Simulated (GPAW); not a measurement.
An input for GPAW 26.7.0 (SiC (P6_3mc)):

```python
import json
import numpy as np
from gpaw.mpi import world
from gpaw import GPAW

calc = GPAW('gs.gpw').fixed_density(kpts={'size': (9, 9, 2), 'gamma': True},
    nbands=191,
    convergence={'bands': 164},
    txt='nscf.txt')
calc.write('full.gpw', mode='all')
res = {}
kpts = calc.get_ibz_k_points()
res['kpts'] = kpts
res['eigenvalues'] = [calc.get_eigenvalues(kpt=k) for k in range(len(kpts))]
res['n_electrons'] = calc.get_number_of_electrons()

if world.rank == 0:
    with open('result.json', 'w') as f:
        json.dump(res, f, default=lambda x: x.tolist())
```

```sh
mpirun -n 4 gpaw python run.py
```

The stored states that it reads are on a 9×9×2 mesh. The structure is hexagonal, space group P6_3mc (No. 186). Conventional cell: a = 3.077 Å, b = 3.077 Å, c = 15.098 Å, α = 90.00°, β = 90.00°, γ = 120.00°. Nearest to Si lie 4 C at 1.88 to 1.89 Å. Si has 4 C at 1.89 Å nearest. Nearest to C lie 4 Si at 1.88 to 1.89 Å. Nearest to C lie 4 Si at 1.89 Å. Farther neighbours are not listed.

Question: Estimate wall time and host memory on 4 MPI ranks of Arm Neoverse V1, shared host.

It took 3.3 min; on shared hardware allow 98 s to 6.5 min. Peak host memory was 1.4 GiB.

[Paths, hosts, dates, memory and timing lines, banners, echoed tables and standing remarks are left out of the program output.]

[Logs are printed without paths, hosts, clocks, repeated set-up lines and the standing remarks that a program may print on its own settings, such as how far it seeks lower states.]

[Runs of the session that timed out or met a known fault of the program may be left out.]

[Hosts, paths, dates, database ids (printed as entryN), source tags and the programs' standing remarks are cut or masked in the printed files.]
